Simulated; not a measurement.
**Ag3O4 (P2_1/c): relaxation for a chemical potential**

Wanted: Ag3O4 (P2_1/c) at rest, in the settings of the defect cells.

Program: an electronic-structure code. Level of theory: plane-wave PAW DFT, PBEsol; relaxation of a reference phase for chemical potentials; PAW set soft_1. Results are calculated unless marked as measured.

**1. Set-up**

Symmetry: P2_1/c, No. 14, monoclinic system. Conventional cell: a = 3.601 Å, b = 9.232 Å, c = 5.676 Å, α = 90.00°, β = 104.60°, γ = 90.00°. Ag has 4 O at 2.03 to 2.07 Å nearest. Nearest to Ag lie 4 O at 2.03 to 2.04 Å. Nearest to O lie 3 Ag at 2.03 to 2.05 Å. Nearest to O lie 3 Ag at 2.04 to 2.07 Å. Farther neighbours and most contacts between anions are not listed.

**2. Reference phase**

Lattice and positions are set free, within the symmetry that the program keeps.

Input file pbesol/input.yaml:

```yaml
crystal:
  lattice:
    - [3.6010305, 0.0, 0.0]
    - [0.0, 9.2317122, 0.0]
    - [-1.4311808, 0.0, 5.4929131]
  atoms:
    - { symbol: Ag, position: [0.78679778, 0.14161447, 0.04917468] }
    - { symbol: Ag, position: [0.21320222, 0.64161447, 0.45082532] }
    - { symbol: Ag, position: [0.21320222, 0.85838553, 0.95082532] }
    - { symbol: Ag, position: [0.78679778, 0.35838553, 0.54917468] }
    - { symbol: Ag, position: [0.5, 0.5, 0.0] }
    - { symbol: Ag, position: [0.5, 0.0, 0.5] }
    - { symbol: O, position: [0.54624199, 0.30896942, 0.83092406] }
    - { symbol: O, position: [0.45375801, 0.80896942, 0.66907594] }
    - { symbol: O, position: [0.45375801, 0.69103058, 0.16907594] }
    - { symbol: O, position: [0.54624199, 0.19103058, 0.33092406] }
    - { symbol: O, position: [0.9751924, 0.04469804, 0.773479] }
    - { symbol: O, position: [0.0248076, 0.54469804, 0.726521] }
    - { symbol: O, position: [0.9751924, 0.45530196, 0.273479] }
    - { symbol: O, position: [0.0248076, 0.95530196, 0.226521] }
basis:
  ecutwfc: 420
  xc_grid: 2
hamiltonian:
  xc: pbesol
  pseudopotentials: { kind: paw, paw: { folder: soft_1 }, xc_functional: pbe }
kpoints:
  mp_grid: { grid: [11, 5, 7] }
scf:
  occupations: { method: fermi_dirac, width: 0.05 }
  max_iter: 150
output:
  forces: true
  stress: true
relax:
  f_tol: 0.01
  max_steps: 60
  cell: {}
checkpoint:
  write: "../pbesol.run"
  compress: false
  write_wavefunctions: false
  write_every: 100000
```

On the command line:

```
$ dft run input.yaml --threads 4 --pin off --max-ram 7536MiB --backend cpu --events-out ev --progress --plain --runs-dir out
```

Numbers of over 12 decimals in the logs are rounded to 6 here.

Output:

```text
[... repeated set-up lines and file paths are left out, and long positions are rounded to six places ...]
Engine: dft, aarch64-unknown-linux-gnu
Pseudopotentials: kind: paw
Pseudopotential: Ag, paw, valence charge 19, recommended cutoff 420 eV (normal), soft_1/Ag.paw
Pseudopotential: O, paw, valence charge 6, recommended cutoff 420 eV (normal), soft_1/O.paw
Functional definition: PBEsol
  exchange = pbesol_x
  correlation = pbesol_c
Crystal: 14 atoms, lattice volume = 182.605 Å³
Basis set: ecut = 420 eV, 3557 PW (Γ), exchange–correlation on 50×128×80 points (8 copies of the dense FFT grid, shifted against one another)
Bands: 98, of which v1, the nominal top of the filled ones, is band 81 counted from 1 (80 counted from 0)
Symmetry: 4 space group operations
Space group: P21/c (ITA 14), of the structure as read, at distance tolerance 5.7e-5 Å
k-points: 117 of 385
Non-local potential: Ag, projectors of the file, l = 0: 3, l = 1: 2, l = 2: 2, l = 3: 1
Non-local potential: O, projectors of the file, l = 0: 2, l = 1: 2, l = 2: 1
PAW form: soft (Blöchl's): semilocal exchange-correlation on the pseudo side does not see the compensation charge
PAW frozen core: Ag, regenerated for the run's functional, and the local potential with it (the file was generated under x = pbe(κ = 0.804, μ = 0.219515), c = pbe(β = 0.066725))
PAW frozen core: O, regenerated for the run's functional, and the local potential with it (the file was generated under x = pbe(κ = 0.804, μ = 0.219515), c = pbe(β = 0.066725))
PAW one-centre angular grid: Ag, 590 points (default); XC on 64 Gauss nodes
PAW one-centre angular grid: O, 110 points (default); XC on 64 Gauss nodes
Initial density: superposition of atomic densities (chi_scale 0.1, normalization cell, long waves kept (reshape's long-wave potential 0.02 eV rms))
Initial wavefunctions: pseudopotential atomic-orbital guess
Functional: x = pbesol(κ = 0.804, μ = 0.123457), c = pbesol(β = 0.046)
SCF iter   1: F=—  HF=-49601.681875 eV  |F-HF|=—  |Δ(HF+E_count)|=         —  Δρ=6.65e-2  dr2=3.09e0  ethr=3.10e-3  ⟨swp⟩=5.7  Hψ=36968  notcnv=0  defer=116
preconditioner: auto → LDOS  [metal: Δε(μ)=0.001 eV  Ē_g=11.485 eV  σ=0.050 eV  W_gap=0.01  n_scr=62 (ndim 8)  ℏωp=29.3 eV  f_vac=0.034  D(μ)=7.71/eV (n_scr^D=72)  β→1.0]
SCF iter   2: F=—  HF=-49601.366526 eV  |F-HF|=—  |Δ(HF+E_count)|=   3.15e-1  Δρ=2.26e-2  dr2=5.56e-1  ethr=1.91e-3  ⟨swp⟩=2.4  Hψ=21924  notcnv=0  defer=607
SCF iter   3: F=—  HF=-49601.227166 eV  |F-HF|=—  |Δ(HF+E_count)|=   1.39e-1  Δρ=5.62e-3  dr2=5.03e-2  ethr=3.43e-4  ⟨swp⟩=2.1  Hψ=18910  notcnv=0  defer=607
SCF iter   4: F=—  HF=-49601.214517 eV  |F-HF|=—  |Δ(HF+E_count)|=   1.26e-2  Δρ=2.45e-3  dr2=1.12e-2  ethr=3.11e-5  ⟨swp⟩=2.0  Hψ=18489  notcnv=0  defer=608
SCF iter   5: F=—  HF=-49601.212663 eV  |F-HF|=—  |Δ(HF+E_count)|=   1.85e-3  Δρ=1.43e-3  dr2=3.86e-3  ethr=6.93e-6  ⟨swp⟩=2.5  Hψ=18043  notcnv=0  defer=608
SCF iter   6: F=—  HF=-49601.212048 eV  |F-HF|=—  |Δ(HF+E_count)|=   6.14e-4  Δρ=5.08e-4  dr2=4.59e-4  ethr=2.38e-6  ⟨swp⟩=2.5  Hψ=16982  notcnv=0  defer=608
SCF iter   7: F=—  HF=-49601.211960 eV  |F-HF|=—  |Δ(HF+E_count)|=   8.86e-5  Δρ=1.76e-4  dr2=6.83e-5  ethr=2.83e-7  ⟨swp⟩=2.4  Hψ=15984  notcnv=0  defer=608
SCF iter   8: F=—  HF=-49601.211940 eV  |F-HF|=—  |Δ(HF+E_count)|=   1.97e-5  Δρ=5.90e-5  dr2=6.87e-6  ethr=4.22e-8  ⟨swp⟩=2.1  Hψ=17624  notcnv=0  defer=608
SCF iter   9: F=—  HF=-49601.211939 eV  |F-HF|=—  |Δ(HF+E_count)|=   1.20e-6  Δρ=9.46e-6  dr2=1.15e-7  ethr=4.24e-9  ⟨swp⟩=2.7  Hψ=18863  notcnv=0  defer=608
SCF iter  10: F=-49601.211939 eV  HF=-49601.211939 eV  |F-HF|=1.33e-8  |Δ(HF+E_count)|=   2.61e-8  Δρ=3.12e-6  dr2=1.93e-8  ethr=6.17e-11  ⟨swp⟩=3.5  Hψ=32316  notcnv=0
SCF 1 converged in 10 iterations: F = -49601.211939 eV  dr2 = 1.93e-8
  greatest PAW one-centre occupation: 1.002 electrons in one spin orbital (limit 2), on the Ag atom at site 5 (counted from 0), in its partial waves of l = 0
relax step   1: F+E_penalty+E_count = -49601.21193870 eV  Δ(F+E_penalty+E_count) = +0.000e0 eV  max|allowed force component| = 5.150e-2 eV/Å  Δτ_max = 0.0000 Å  P = -1.551 GPa  Ω = 182.605 Å³  (10 SCF iters, dr2 threshold 1.00e-7 eV, accepted)
[... the SCF cycles and remarks between the steps are left out from here to the last step ...]
relax step   2: F+E_penalty+E_count = -49601.22821451 eV  Δ(F+E_penalty+E_count) = -1.628e-2 eV  max|allowed force component| = 2.606e-2 eV/Å  Δτ_max = 0.0105 Å  P = -0.133 GPa  Ω = 180.541 Å³  energy of the carried Pulay correction = +5.174e-3 eV  (6 SCF iters, dr2 threshold 1.40e-6 eV, accepted)
relax step   3: F+E_penalty+E_count = -49601.22915382 eV  Δ(F+E_penalty+E_count) = -9.393e-4 eV  max|allowed force component| = 8.067e-3 eV/Å  Δτ_max = 0.0039 Å  P = +0.011 GPa  Ω = 180.700 Å³  energy of the carried Pulay correction = +4.775e-3 eV  (6 SCF iters, dr2 threshold 2.99e-7 eV, accepted)
relax step   4: F+E_penalty+E_count = -49601.22851803 eV  Δ(F+E_penalty+E_count) = +6.358e-4 eV  max|allowed force component| = 9.645e-3 eV/Å  Δτ_max = 0.0061 Å  P = -0.047 GPa  Ω = 181.073 Å³  energy of the carried Pulay correction = +3.835e-3 eV  (7 SCF iters, dr2 threshold 2.61e-8 eV, accepted)
relax step   5: F+E_penalty+E_count = -49601.22875386 eV  Δ(F+E_penalty+E_count) = -2.358e-4 eV  max|allowed force component| = 3.904e-3 eV/Å  Δτ_max = 0.0025 Å  P = -0.003 GPa  Ω = 181.016 Å³  energy of the carried Pulay correction = +3.978e-3 eV  (6 SCF iters, dr2 threshold 1.42e-8 eV, accepted)
relax step   6: F+E_penalty+E_count = -49601.22549891 eV  Δ(F+E_penalty+E_count) = +3.255e-3 eV  max|allowed force component| = 3.908e-3 eV/Å  Δτ_max = 0.0000 Å  P = -0.032 GPa  Ω = 181.016 Å³  stress off target by 5.99e-2 GPa  SCF on the basis re-selected at this cell (its energy is not comparable with the rows above)  (6 SCF iters)
relax step   7: F+E_penalty+E_count = -49601.22550630 eV  Δ(F+E_penalty+E_count) = -7.389e-6 eV  max|allowed force component| = 7.656e-4 eV/Å  Δτ_max = 0.0017 Å  P = -0.002 GPa  Ω = 181.028 Å³  energy of the carried Pulay correction = -5.594e-5 eV  (6 SCF iters, dr2 threshold 8.97e-9 eV, accepted)
iter 1 solved again at ethr=2.43e-7 eV; its pass at ethr=3.10e-3 eV (dr2=3.93e-4 eV) is discarded
SCF iter   1: F=—  HF=-49601.225474 eV  |F-HF|=—  |Δ(HF+E_count)|=         —  Δρ=2.61e-5  dr2=4.46e-8  ethr=2.43e-7  ⟨swp⟩=3.0  Hψ=67483  notcnv=0
eigensolver tolerance schedule: the retry pair's looser diagonalisation over-reported the residual by 8829.75 of it (diagonalisation noise at 2.24 of the residual, at the tolerance the schedule requests for it); [...]
SCF iter   2: F=—  HF=-49601.225507 eV  |F-HF|=—  |Δ(HF+E_count)|=   3.32e-5  Δρ=2.19e-6  dr2=4.08e-9  ethr=2.75e-11  ⟨swp⟩=2.6  Hψ=21649  notcnv=0
SCF iter   3: F=—  HF=-49601.225507 eV  |F-HF|=—  |Δ(HF+E_count)|=  5.97e-10  Δρ=7.24e-7  dr2=8.69e-10  ethr=2.52e-12  ⟨swp⟩=2.2  Hψ=18036  notcnv=0
SCF iter   4: F=—  HF=-49601.225507 eV  |F-HF|=—  |Δ(HF+E_count)|=  1.89e-10  Δρ=4.35e-7  dr2=3.02e-10  ethr=1.00e-12  ⟨swp⟩=2.1  Hψ=16301  notcnv=0
SCF iter   5: F=-49601.225507 eV  HF=-49601.225507 eV  |F-HF|=1.60e-10  |Δ(HF+E_count)|=  1.96e-10  Δρ=2.67e-7  dr2=8.38e-11  ethr=1.00e-12  ⟨swp⟩=3.6  Hψ=31159  notcnv=0
SCF 8 converged in 5 iterations: F = -49601.225507 eV  dr2 = 8.38e-11
relax step   8: F+E_penalty+E_count = -49601.22550683 eV  Δ(F+E_penalty+E_count) = -5.302e-7 eV  max|allowed force component| = 7.496e-4 eV/Å  Δτ_max = 0.0000 Å  P = -0.001 GPa  Ω = 181.028 Å³  stress off target by 9.53e-3 GPa  SCF on the basis re-selected at this cell (its energy is not comparable with the rows above)  (5 SCF iters)
basis re-selected at this cell: Δ(F+E_penalty+E_count) = -5.302e-7 eV, ΔP = +0.001 GPa vs the last step (what re-selecting the basis moved, of the pressure what is left beyond the Pulay correction that the steps carried, after the strain that the cell walked [...]
SCF converged after 5 iterations
Free energy (F): -49601.225507 eV
Harris-Foulkes:  -49601.225507 eV  (|F-HF|=1.60e-10)
Internal energy: -49601.157526 eV  (E = F + TS)
E sigma→0 (E₀):  -49601.191516 eV
Entropy (-TS):   -0.067981 eV (-4.856 meV/atom)
Fermi energy:    10.884274 eV
--- Per-component energies (eV) ---
  E_band       = -2036.894257
  E_kinetic    = 4111.004013
  E_local      = -18037.966702  (includes V_loc(G=0)·N_el)
  E_nonlocal   = 626.415170
  E_hartree    = 8240.899127
  E_xc         = -1502.709305
  E_vxc        = -1916.142377  (∫ρ·V_xc dr)
  E_paw        = -24556.461600  (= ΣΔE_a)
  E_vpaw       = -3302.011416  (= ΣTr[D̂ρ^β])
  E_aug_tail   = 0.008299  (compensation charges beyond the density's cutoff)
  E_ewald      = -18484.565271
  E_core_change = 2.218744  (= ΣΔE_core)
  E_smearing   = -0.067981  (= −TS)
  E_closure    = -0.000000  (closes the sum)
  Σ components = -49601.225507   (vs F -49601.225507, Δ=0.00e0)
--- Forces (eV/Å), atoms counted from 1 ---
  atom   1  Ag     0.00011228    -0.00028919    -0.00012993
  atom   2  Ag    -0.00011228    -0.00028919     0.00012993
  atom   3  Ag    -0.00011228     0.00028919     0.00012993
  atom   4  Ag     0.00011228     0.00028919    -0.00012993
  atom   5  Ag     0.00000000    -0.00000000     0.00000000
  atom   6  Ag    -0.00000000     0.00000000     0.00000000
  atom   7  O      0.00013210     0.00024330    -0.00051808
  atom   8  O     -0.00013210     0.00024330     0.00051808
  atom   9  O     -0.00013210    -0.00024330     0.00051808
  atom  10  O      0.00013210    -0.00024330    -0.00051808
  atom  11  O     -0.00074960     0.00037911    -0.00040365
  atom  12  O      0.00074960     0.00037911     0.00040365
  atom  13  O     -0.00074960    -0.00037911    -0.00040365
  atom  14  O      0.00074960    -0.00037911     0.00040365
  max |Σ_I F_I| component: 1.08e-19 eV/Å
--- Stress (GPa, compression-positive) ---
        0.006640       0.000000      -0.000294
        0.000000      -0.000999      -0.000000
       -0.000294      -0.000000      -0.009521
  P = ⅓ Tr σ = -0.0013 GPa (-0.013 kbar)
--- Relaxed structure (6 steps of the walk, 6 accepted, 2 SCFs on fresh bases) ---
  F+E_penalty+E_count = -49601.22550683 eV   max|allowed force component| = 7.496e-4 eV/Å   (the final SCF, on the basis selected at the relaxed cell)
  cell:  # Å, volume = 181.0282 Å³
    - [3.629000, -7.217861994524977e-19, 0.00650127]
    - [-1.8503932314034158e-18, 9.166217, 1.6743004578414317e-17]
    - [-1.432380, 1.0249032291904257e-17, 5.439568]
  atoms:
    - { symbol: Ag, position: [0.785879, 0.141008, 0.049275] }
    - { symbol: Ag, position: [0.214121, 0.641008, 0.450725] }
    - { symbol: Ag, position: [0.214121, 0.858992, 0.950725] }
    - { symbol: Ag, position: [0.785879, 0.358992, 0.549275] }
    - { symbol: Ag, position: [0.500000, 0.500000, 1.0842021724855044e-19] }
    - { symbol: Ag, position: [0.5, 0, 0.500000] }
    - { symbol: O, position: [0.543568, 0.308378, 0.829435] }
    - { symbol: O, position: [0.456432, 0.808378, 0.670565] }
    - { symbol: O, position: [0.456432, 0.691622, 0.170565] }
    - { symbol: O, position: [0.543568, 0.191622, 0.329435] }
    - { symbol: O, position: [0.974197, 0.045251, 0.771645] }
    - { symbol: O, position: [0.025803, 0.545251, 0.728355] }
    - { symbol: O, position: [0.974197, 0.454749, 0.271645] }
    - { symbol: O, position: [0.025803, 0.954749, 0.228355] }
```

The job ended after 4.4 min (4 threads of Arm Neoverse V2, shared host; peak memory 1.6 GiB).

Step by step:

| step | energy less that of the first step (eV) | largest force component (eV/Å) | pressure (GPa) | volume (Å³) |
| --- | --- | --- | --- | --- |
| 1 | 0.0000 | 0.0515 | -1.55 | 182.60 |
| 2 | -0.0163 | 0.0261 | -0.13 | 180.54 |
| 3 | -0.0172 | 0.0081 | 0.01 | 180.70 |
| 4 | -0.0166 | 0.0096 | -0.05 | 181.07 |
| 5 | -0.0168 | 0.0039 | 0.00 | 181.02 |
| 6 | -0.0136 | 0.0039 | -0.03 | 181.02 |
| 7 | -0.0136 | 0.0008 | 0.00 | 181.03 |
| 8* | -0.0136 | 0.0008 | 0.00 | 181.03 |

Relaxation steps marked * repeat the geometry before them on a plane-wave basis chosen anew for their cell, so energy and pressure can jump there. The log counts 2 steps on a newly chosen plane-wave basis, not all of them marked here; energy and pressure can jump at such steps.

Forces are held to the 4 operations that the run works with; a distortion that breaks them can't arise in this run.

| cell as run | before | after | change |
| --- | --- | --- | --- |
| a (Å) | 3.601 | 3.629 | +0.8 % |
| b (Å) | 9.232 | 9.166 | -0.7 % |
| c (Å) | 5.676 | 5.625 | -0.9 % |
| β (°) | 104.60 | 104.65 | +0.0 % |
| volume (Å³/atom) | 13.04 | 12.93 | -0.9 % |

The atoms that moved most (Å, as changes of fractional coordinates times the final cell):

| atom | dx | dy | dz | length |
| --- | --- | --- | --- | --- |
| O8 | 0.008 | -0.005 | 0.008 | 0.012 |
| O10 | -0.008 | 0.005 | -0.008 | 0.012 |
| O7 | -0.008 | -0.005 | -0.008 | 0.012 |
| O9 | 0.008 | 0.005 | 0.008 | 0.012 |
| O14 | 0.001 | -0.005 | 0.010 | 0.011 |
| O13 | -0.001 | -0.005 | -0.010 | 0.011 |
| O12 | 0.001 | 0.005 | 0.010 | 0.011 |
| O11 | -0.001 | 0.005 | -0.010 | 0.011 |

The relaxed structure:

```xyz
14
Lattice="3.6290 0.0000 0.0065 0.0000 9.1662 0.0000 -1.4324 0.0000 5.4396" Properties=species:S:1:pos:R:3 pbc="T T T"
Ag    2.7814    1.2925    0.2731
Ag    0.1314    5.8756    2.4531
Ag   -0.5848    7.8737    5.1729
Ag    2.0652    3.2906    2.9929
Ag    1.8145    4.5831    0.0033
Ag    1.0983    0.0000    2.7230
O     0.7845    2.8267    4.5153
O     0.6959    7.4098    3.6506
O     1.4121    6.3396    0.9308
O     1.5007    1.7564    1.7955
O     2.4301    0.4148    4.2038
O    -0.9496    4.9979    3.9621
O     3.1463    4.1683    1.4840
O    -0.2335    8.7514    1.2423
```

This step gave:

- energy per atom on the program's zero: -3542.9423 eV

The relaxation ends with a largest force component of 7.5e-4 eV/Å and a pressure of 0.00 GPa.

**3. Results**

- formation energy from Ag (fcc) and O (O2 molecule): -0.073 eV/atom
- volume per atom, start and end: 13.04 and 12.93 Å³
- cell vectors at the end, lengths: 3.629, 9.166, 5.625 Å

What this shows: The cell shrank by 0.9 % in volume. From the first step to the last the energy fell by 0.014 eV, across changes of basis, and the largest move was 0.012 Å (O8 and 3 other atoms alike). The energy per atom is on the program's own zero and has a meaning only in differences between runs alike.

[Logs are printed without paths, hosts, clocks, repeated set-up lines and the standing remarks that a program may print on its own settings, such as how far it seeks lower states.]

[Elemental Th, Pa, Ac and Ra were run at their measured lattice, without relaxation.]

[Hosts, paths, dates, database ids (printed as entryN), source tags and the programs' standing remarks are cut or masked in the printed files.]
